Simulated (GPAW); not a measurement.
# Miller's rule and the coherence length for second-harmonic generation in 3R-MoS₂

The rhombohedral form of MoS₂ stacks its layers without a centre of inversion, so even a thick crystal can double the frequency of light. Two numbers help in designing a doubler from it: the strength of the non-linearity at the pump frequency, and the thickness over which the harmonic keeps growing. Miller's rule estimates the first from a low-frequency value and the linear dielectric function. The second needs only the refractive indices.

We take light travelling along the stacking axis $z$, with all fields in the layer plane and $x$ normal to a mirror plane. The component $\chi^{(2)}_{xxy}$ then gives a harmonic polarised along $x$ from pump fields along $x$ and $y$. The threefold axis makes $\varepsilon_{yy}=\varepsilon_{xx}$, so one dielectric function serves all three fields.

## From a lopsided spring to Miller's rule

Let $N$ electrons per volume be bound by a slightly asymmetric force, with damping neglected:

$$\ddot x+\omega_0^2x+ax^2=-\frac{eE}{m}.$$

To first order in the field, $x^{(1)}\propto 1/D(\omega)$ with $D(\omega)=\omega_0^2-\omega^2$, and

$$\chi^{(1)}(\omega)=\frac{Ne^2}{\varepsilon_0 m\,D(\omega)}.$$

To second order, $-a\,(x^{(1)})^2$ drives the same oscillator at $2\omega$. With the convention $d=\chi^{(2)}/2$, this gives

$$\chi^{(2)}=\frac{Ne^3a}{\varepsilon_0m^2D(2\omega)D(\omega)^2}
=\Delta\,\chi^{(1)}(2\omega)\,\chi^{(1)}(\omega)^2,\qquad
\Delta=\frac{\varepsilon_0^2ma}{N^2e^3}.$$

The frequency has dropped out of $\Delta$. For a crystal, each susceptibility is taken along the axis of its own field, and $\chi^{(1)}=\varepsilon-1$. The essential assumption is that a single resonance governs both the linear and the second-order response.

For $\omega\ll\omega_0$ the fractional growth of $\chi^{(2)}$ is about $6\omega^2/\omega_0^2$. Four parts of the six come from the harmonic factor and two from the pump factors.

## Why the harmonic stops growing

The harmonic wave and its source differ in wave number by

$$\Delta k=\frac{4\pi}{\lambda}(n_{2\omega}-n_\omega).$$

For an undepleted pump and negligible absorption, the harmonic amplitude varies as $|\sin(\Delta k\,z/2)|$. It first peaks at

$$l_c=\frac{\pi}{|\Delta k|}=\frac{\lambda}{4|n_{2\omega}-n_\omega|}.$$

## The numbers for 3R-MoS₂

| quantity | symbol | value | unit | origin |
| --- | --- | --- | --- | --- |
| k-point mesh, second-harmonic calculation | $\mathbf{k}$ | 10×10×10 | – | setting of the run |
| k-point mesh, linear response | $\mathbf{k}'$ | 12×12×12 | – | setting of the run |
| broadening in the second-harmonic sum | $\eta$ | 0.05 | eV | setting of the run |
| bands in that sum | $N_b$ | 29 | – | setting of the run |
| origin of the cell | $\text{cell}$ | measured (diffraction) | – | structure |
| least direct gap on the mesh | $E_g^{dir}$ | 1.691 | eV | computed [1] |
| low pump photon energy | $E_0$ | 0.0500 | eV | computed [2] |
| χ⁽²⁾_xxy there | $\chi^{(2)}(E_0)$ | 126.5 | pm/V | computed [2] |
| pump photon energy | $E$ | 0.3971 | eV | chosen condition |
| ε₁ at 2E₀, component xx, without local fields | $\varepsilon_{xx}(2E₀)$ | 14.50 | – | computed [3] |
| ε₁ at E₀, component xx, without local fields | $\varepsilon_{xx}(E₀)$ | 14.49 | – | computed [3] |
| ε₁ at 2E, component xx, without local fields | $\varepsilon_{xx}(2E)$ | 15.38 | – | computed [3] |
| ε₁ at E, component xx, without local fields | $\varepsilon_{xx}(E)$ | 14.69 | – | computed [3] |

[1] Computed: GPAW 26.7.0, DFT, PBE, plane-wave PAW (GPAW data sets), scalar-relativistic, bands on a dense mesh at fixed density.

[2] Computed: GPAW 26.7.0, DFT, PBE, plane-wave PAW (GPAW data sets), scalar-relativistic, independent-particle second-harmonic generation.

[3] Computed: GPAW 26.7.0, DFT, PBE, plane-wave PAW (GPAW data sets), scalar-relativistic, linear-response TDDFT, optical limit.

Constants: $hc$ = 1239.8 eV nm.

At the low photon energy the product of linear susceptibilities is

$$P_0=(14.50-1)(14.49-1)^2=2457,$$

and Miller's coefficient follows:

$$\Delta=\frac{\chi^{(2)}(E_0)}{P_0}=\frac{126.5\ \text{pm/V}}{2457}=0.05149\ \text{pm/V}.$$

At the pump the product becomes

$$P=(15.38-1)(14.69-1)^2=2695,$$

so that

$$\chi^{(2)}(E)=\Delta P=0.05149\ \text{pm/V}\times2695=138.8\ \text{pm/V},$$

$$\frac{P}{P_0}=\frac{2695}{2457}=1.097,\qquad d=\frac{138.8\ \text{pm/V}}{2}=69.4\ \text{pm/V}.$$

A common error of 5 % in all the linear susceptibilities would move $\Delta$ by about 15 %, but it cancels in the prediction. An error in the low-frequency $\chi^{(2)}$ passes through in full.

The pump wavelength is

$$\lambda=\frac{hc}{E}=\frac{1239.8\ \text{eV nm}}{0.3971\ \text{eV}}=3122\ \text{nm},$$

at the border between the near and the mid infrared. The indices are

$$n_{2\omega}=\sqrt{15.38}=3.922,\qquad n_\omega=\sqrt{14.69}=3.833.$$

Their difference is 0.089, and

$$l_c=\frac{3122\ \text{nm}}{4\times0.089}=8.8\ \mu\text{m}.$$

This length rests on a small difference of large numbers: an error of 0.01 in one index alone changes it by about 11 %.

A half turn about $z$ reverses the sign of $\chi^{(2)}_{xxy}$. Plates one coherence length thick, stacked with alternate half turns, would therefore let the harmonic go on growing. The period of this first-order quasi-phase matching is $2l_c$, about 18 µm.

## How much of the growth the rule catches

| quantity | model | reference value | unit | model less reference |
| --- | --- | --- | --- | --- |
| χ⁽²⁾ at the pump, against the sum over states at that frequency | 138.8 | 154.7 (a) | pm/V | −15.9 (−10.3 %) |
| enhancement over the low-frequency value | 1.097 | 1.223 (a) | – | −0.126 (−10.3 %) |

(a) Full calculation, as in [2].

The reference is a sum over states for independent particles on PBE bands, not a measurement. Both rows show the same miss, because the estimate is anchored to the low-frequency value of that calculation. What is tested is the growth alone, and there the rule does less well than −10 % suggests: it predicts a rise of about 10 % where the sum over states gives about 22 %.

The linear data point to the cause. The two-photon energy, $2E\approx0.79$ eV, is a little under half the least direct gap. For an oscillator placed at that gap, $D(2\omega)$ would fall by roughly a fifth. Yet $\chi^{(1)}$ at the harmonic rises only from 13.50 to 14.38, which shows that the linear response comes mostly from transitions well above the edge. The second-order sum contains more energy denominators, including two-photon ones, and so gives the lowest transitions more weight. This argument has the right sign and enough room to account for the missing growth. One resonance frequency cannot serve both responses.

The reference has a doubt of its own, since $\chi^{(2)}$ converges slowly with the k-point mesh. A fractional error common to both frequencies cancels in the enhancement.

## What carries over to a real crystal

PBE places the transitions too low, which by itself makes $\chi^{(2)}$ and its dispersion too large. If the effective resonance energy should be a tenth higher, the growth given by the rule shrinks by about a fifth. The coherence length responds more strongly. At low frequency the difference of the two susceptibilities varies as $\omega^2/\omega_0^4$, while $n$ varies roughly as $1/\omega_0$ when $\varepsilon\gg1$. Hence $n_{2\omega}-n_\omega\propto\omega^2/\omega_0^3$, and $l_c$ would lengthen by about a third. Attraction between electron and hole works the other way, since it moves absorption to lower energy.

The low-frequency value is purely electronic. In the far infrared the lattice of a real crystal responds as well, so a measurement at $E_0$ would include a contribution that the anchor leaves out.

For this pump, then, Miller's rule gives a rise of about a tenth, best read as a lower estimate of the growth on these bands. The coherence length is about 9 µm on the same bands.

## A neighbouring quantity

The same oscillator, driven by two pumps of different frequency, gives sum-frequency generation with the same $\Delta$ and one linear susceptibility for each of the three waves. Splitting the pump modestly into two unequal photons, with their sum held fixed, leaves the factor at the sum frequency unchanged. Of the two pump factors, one rises and the other falls, so their product changes only at second order in the splitting. Well below the resonance, the rule therefore predicts almost the same $\chi^{(2)}$ as for equal photons.

Wall times in the study that this comes from, which may hold more runs than are used here (GPAW, PBE, MoS2, 3 atoms, cutoff 500 eV), all on 1 thread of Arm Neoverse V1, shared host:

| run | k-mesh | local-field cutoff | wall time |
| --- | --- | --- | --- |
| SCF | 8×8×8 | – | 2.1 min |
| states at fixed density | 12×12×12 | – | 16 min |
| dielectric function | 12×12×12 | 60 eV | 2.4 min |
| states and momentum matrix elements | 10×10×10 | – | 24 min |
| second-harmonic response | 10×10×10 | – | 3.3 min |

Each time is that of one step. Some steps read the files of earlier runs, which need not all be listed here.

[Starting structures of one or more of these runs were taken from the Crystallography Open Database.]
